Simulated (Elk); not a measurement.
## How HfS2 absorbs and reflects light

Wanted: where HfS2 starts to absorb, how strongly, and its refractive index.

Program: Elk 11.2.3 (patched build). Level of theory: DFT, PBE, all-electron APW+lo, Dirac cores, scalar-relativistic bands, independent-particle optical response without local fields. Results are calculated unless marked as measured.

## Step 1: The starting structure

The structure is trigonal, space group P-3m1 (No. 164). Conventional cell: a = 3.640 Å, b = 3.640 Å, c = 6.056 Å, α = 90.00°, β = 90.00°, γ = 120.00°. Hf has 6 S at 2.54 Å nearest. Nearest to S lie 3 Hf at 2.54 Å. Farther neighbours and most contacts between anions are not listed.

## Step 2: Ground state

First the ground state: is it a metal or has it a gap?

This step: DFT, PBE, all-electron APW+lo, Dirac cores, scalar-relativistic bands, ground state (Elk 11.2.3 (patched build)).

elk.in

```
tasks
  0
  120

xctype
  20

nempty
  14

lorbcnd
  .true.

rgkmax
  7.0

swidth
  0.0018375

maxscl
  100

epsengy
  1e-05

sppath
  './'

avec
  6.877968485784 0.000000000000 0.000000000000
  -3.438984242892 5.956495435118 0.000000000000
  0.000000000000 0.000000000000 11.443354598862

atoms
  2
  'Hf.in'
  1
  0.000000000000 0.000000000000 0.000000000000   0.000 0.000 0.000
  'S.in'
  2
  0.333333333333 0.666666666667 0.236047950000   0.000 0.000 0.000
  0.666666666667 0.333333333333 0.763952050000   0.000 0.000 0.000

ngridk
  10 10 5
```

On the command line:

```sh
> OMP_NUM_THREADS=4 elk
```

Numbers of over 12 decimals in the logs are rounded to 6 here.

The log of the run:

```text
┌─────────────────────────┐
│ Elk code version 11.2.3 │
└─────────────────────────┘

All units are atomic (Hartree, Bohr, etc.)

┌─────────────────────────────────────────────────┐
│ Ground-state run starting from atomic densities │
└─────────────────────────────────────────────────┘

Lattice vectors :
   6.877968486       0.000000000       0.000000000
  -3.438984243       5.956495435       0.000000000
   0.000000000       0.000000000       11.44335460

Reciprocal lattice vectors :
  0.9135234219      0.5274229936      -0.000000000
   0.000000000       1.054845987       0.000000000
   0.000000000      -0.000000000      0.5490684793

Unit cell volume      :    468.8180786
Brillouin zone volume :   0.5290969456

Muffin-tin inner radius fraction :   0.1000000000E-01

Nuclei treated as point charges

Species : 1 (Hf)
 parameters loaded from : Hf.in
 name : hafnium
 nuclear charge    :   -72.00000000
 electronic charge :    72.00000000
 atomic mass :    325367.3659
 muffin-tin radius :    2.661469152
 number of radial points in muffin-tin :   1393
 inner part over the whole radius :   0.9969618430E-02
 number on inner part of muffin-tin    :    998
 approximate nuclear radius :   0.1000320365E-03
 number of mesh points to nuclear radius :    520
 atomic positions (lattice), magnetic fields (Cartesian) :
  1 :   0.00000000  0.00000000  0.00000000    0.00000000  0.00000000  0.00000000

Species : 2 (S)
 parameters loaded from : S.in
 name : sulphur
 nuclear charge    :   -16.00000000
 electronic charge :    16.00000000
 atomic mass :    58450.91931
 muffin-tin radius :    2.091154334
 number of radial points in muffin-tin :    793
 inner part over the whole radius :   0.9851679579E-02
 number on inner part of muffin-tin    :    553
 approximate nuclear radius :   0.6195814986E-04
 number of mesh points to nuclear radius :    251
 atomic positions (lattice), magnetic fields (Cartesian) :
  1 :   0.33333333 -0.33333333  0.23604795    0.00000000  0.00000000  0.00000000
  2 :  -0.33333333  0.33333333 -0.23604795    0.00000000  0.00000000  0.00000000

Total number of atoms per unit cell :    3
Total muffin-tin volume :    155.5768071
 ratio of muffin-tin to unit cell volume :   0.3318489926

Spin treatment :
 spin-unpolarised

Number of Bravais lattice symmetries :   24
Number of crystal symmetries         :   12
Crystal has inversion symmetry
Real symmetric eigensolver will be used

k-point grid :     10    10     5
k-point offset :    0.000000000       0.000000000       0.000000000
k-point set is reduced with full crystal symmetry group
Total number of k-points :       58

Muffin-tin radius times maximum |G+k| :    7.000000000
 using average radius
Maximum |G+k| for APW functions       :    3.068480677
Maximum (1/2)|G+k|²                   :    4.707786833
Maximum |G| for potential and density :    12.00000000
Constant for pseudocharge density :    8
 order of it for each species :   15  15
 order of it for pair densities of each species (exact exchange by exxq0 0: 15) :   13   7
Radial integration step length :    1

G-vector grid sizes :     27    27    45
Number of G-vectors :    13657

Maximum angular momentum used for
 APW functions            :    8
 outer part of muffin-tin :    6
 inner part of muffin-tin :    2

Total nuclear charge    :   -104.0000000
Total core charge       :    66.00000000
Total valence charge    :    38.00000000
Total excess charge     :    0.000000000
Total electronic charge :    104.0000000

Effective Wigner radius, rₛ :    1.024772511

Number of empty states         :     42
Total number of valence states :     62
Total number of core states    :     66

Conduction state local-orbitals added automatically
Third-order local-orbitals added for an l without core states : F
Total number of local-orbitals :    184

Exchange-correlation functional :     20     0     0
 Perdew-Burke-Ernzerhof, Phys. Rev. Lett. 77, 3865 (1996)
 gradient requirement :    1
 generalised gradient approximation (GGA)

Smearing type :    3
 Fermi-Dirac
Smearing width :   0.1837500000E-02
Effective electronic temperature (K) :    580.2366081

Mixing type :    3
 Broyden mixing, J. Phys. A: Math. Gen. 17, L317 (1984)

Kohn-Sham potential initialised from atomic data

┌──────────────────────────────┐
│ Self-consistent loop started │
└──────────────────────────────┘

┌─────────────────┐
│ Loop number : 1 │
└─────────────────┘

Energies :
 Fermi                       :     0.62802785133108E-01
 sum of occupied eigenvalues :     -9698.0558804550
 electron kinetic            :      17688.262429684
 core electron kinetic       :      17125.636033065
 Coulomb                     :     -33224.085764064
 Coulomb potential           :     -26919.784377105
 nuclear-nuclear             :     -1056.3680614842
 electron-nuclear            :     -37433.231960809
 Hartree                     :      5265.5142582293
 Madelung                    :     -19764.193575512
 xc potential                :     -466.53393303406
 exchange                    :     -355.58237821222
 correlation                 :     -5.582102
 electron entropic           :    -0.40623895926307E-11
 total energy                :     -15896.987814410

Density of states at Fermi energy :   0.5478771540E-07
 (states/Hartree/unit cell)

Estimated indirect band gap :   0.8429212989E-01
 from k-point 2 to k-point 42
Estimated direct band gap   :   0.1090427283
 at k-point 22

Charges :
 core                        :    66.00000000
 valence                     :    38.00000000
 interstitial                :    5.359153293
 muffin-tins (core leakage)
  species : 1 (Hf)
   atom 1                    :    69.66573755     (  0.6977560503E-06)
  species : 2 (S)
   atom 1                    :    14.48755458     (  0.1439851936E-03)
   atom 2                    :    14.48755458     (  0.1439851936E-03)
 total in muffin-tins        :    98.64084671
 total calculated charge     :    103.9979637
 total charge                :    104.0000000
 error                       :   0.2036346737E-02

┌─────────────────┐
│ Loop number : 2 │
└─────────────────┘

Energies :
 Fermi                       :     0.64297357242743E-01
 sum of occupied eigenvalues :     -9698.0953875324
 electron kinetic            :      17688.024690492
 core electron kinetic       :      17125.375237979
 Coulomb                     :     -33224.212253726
 Coulomb potential           :     -26919.520365429
 nuclear-nuclear             :     -1056.3680614842
 electron-nuclear            :     -37433.748269969
 Hartree                     :      5265.9040777273
 Madelung                    :     -19764.452071011
 xc potential                :     -466.59971259574
 exchange                    :     -355.58666530536
 correlation                 :     -5.582344
 electron entropic           :    -0.40833172776490E-11
 total energy                :     -15897.356572358

Density of states at Fermi energy :   0.5506703047E-07
 (states/Hartree/unit cell)

Estimated indirect band gap :   0.8339968713E-01
 from k-point 2 to k-point 42
Estimated direct band gap   :   0.1081621817
 at k-point 22

Charges :
 core                        :    66.00000000
 valence                     :    38.00000000
 interstitial                :    5.361384784
 muffin-tins (core leakage)
  species : 1 (Hf)
   atom 1                    :    69.67437363     (  0.6959821022E-06)
  species : 2 (S)
   atom 1                    :    14.48212080     (  0.1440920949E-03)
   atom 2                    :    14.48212080     (  0.1440920949E-03)
 total in muffin-tins        :    98.63861522
 total calculated charge     :    103.9979678
 total charge                :    104.0000000
 error                       :   0.2032245254E-02

RMS change in Kohn-Sham potential (target) :   0.3958279472     (  0.1000000000E-05)
Absolute change in total energy (target)   :   0.3687579478     (  0.1000000000E-04)

[... 12 loops left out ...]

┌──────────────────┐
│ Loop number : 15 │
└──────────────────┘

Energies :
 Fermi                       :     0.183345
 sum of occupied eigenvalues :     -9690.8598050323
 electron kinetic            :      17691.095969601
 core electron kinetic       :      17124.887116290
 Coulomb                     :     -33226.249485000
 Coulomb potential           :     -26910.179998402
 nuclear-nuclear             :     -1056.3680614842
 electron-nuclear            :     -37447.162999008
 Hartree                     :      5277.2815754924
 Madelung                    :     -19771.159485799
 xc potential                :     -471.77577623164
 exchange                    :     -355.65436119838
 correlation                 :     -5.590421
 electron entropic           :    -0.14468715738389E-07
 total energy                :     -15896.398297879

Density of states at Fermi energy :   0.3124007862E-03
 (states/Hartree/unit cell)

Estimated indirect band gap :   0.4405284390E-01
 from k-point 2 to k-point 42
Estimated direct band gap   :   0.7154628676E-01
 at k-point 22

Charges :
 core                        :    66.00000000
 valence                     :    38.00000000
 interstitial                :    5.421288522
 muffin-tins (core leakage)
  species : 1 (Hf)
   atom 1                    :    70.05757468     (  0.6435979003E-06)
  species : 2 (S)
   atom 1                    :    14.26056840     (  0.1462616019E-03)
   atom 2                    :    14.26056840     (  0.1462616019E-03)
 total in muffin-tins        :    98.57871148
 total calculated charge     :    103.9981798
 total charge                :    104.0000000
 error                       :   0.1820216306E-02

RMS change in Kohn-Sham potential (target) :   0.2707602859E-06 (  0.1000000000E-05)
Absolute change in total energy (target)   :   0.7625842045E-05 (  0.1000000000E-04)

Convergence targets achieved

┌──────────────────┐
│ Loop number : 16 │
└──────────────────┘

Energies :
 Fermi                       :     0.183345
 sum of occupied eigenvalues :     -9690.8598040383
 electron kinetic            :      17691.095969350
 core electron kinetic       :      17124.887116288
 Coulomb                     :     -33226.249481879
 Coulomb potential           :     -26910.180001358
 nuclear-nuclear             :     -1056.3680614842
 electron-nuclear            :     -37447.162989801
 Hartree                     :      5277.2815694066
 Madelung                    :     -19771.159481199
 xc potential                :     -471.77577202955
 exchange                    :     -355.65436110140
 correlation                 :     -5.590421
 electron entropic           :    -0.14468701490158E-07
 total energy                :     -15896.398294908

Density of states at Fermi energy :   0.3124004515E-03
 (states/Hartree/unit cell)

Estimated indirect band gap :   0.4405284812E-01
 from k-point 2 to k-point 42
Estimated direct band gap   :   0.7154629066E-01
 at k-point 22

Charges :
 core                        :    66.00000000
 valence                     :    38.00000000
 interstitial                :    5.421288444
 muffin-tins (core leakage)
  species : 1 (Hf)
   atom 1                    :    70.05757458     (  0.6435974669E-06)
  species : 2 (S)
   atom 1                    :    14.26056849     (  0.1462616025E-03)
   atom 2                    :    14.26056849     (  0.1462616025E-03)
 total in muffin-tins        :    98.57871156
 total calculated charge     :    103.9981798
 total charge                :    104.0000000
 error                       :   0.1820216579E-02

┌──────────────────────────────┐
│ Self-consistent loop stopped │
└──────────────────────────────┘

Warning : core states of species 2 leak from the muffin-tin :   0.1462616025E-03

Wrote STATE.OUT
```

Wall time 20 s (4 threads of Arm Neoverse V2, shared host); peak memory 0.17 GiB.

Numbers from this step:

* total energy: -15896 Ha
* Fermi energy: 4.989 eV
* DOS at the Fermi level: 1.15e-5 states/eV/cell
* gap on the k-mesh: 1.199 eV
* direct gap on the mesh: 1.947 eV

There is a gap, 1.20 eV on this mesh (points off the mesh can give less), so no carriers' term is needed.

[end of part 1 of 2]

[Machine, clock and banner lines and Python warnings are left out of the logs.]

[Logs are printed without paths, hosts, clocks, repeated set-up lines and the standing remarks that a program may print on its own settings, such as how far it seeks lower states.]

[Hosts, paths, dates, database ids (printed as entryN), source tags and the programs' standing remarks are cut or masked in the printed files.]
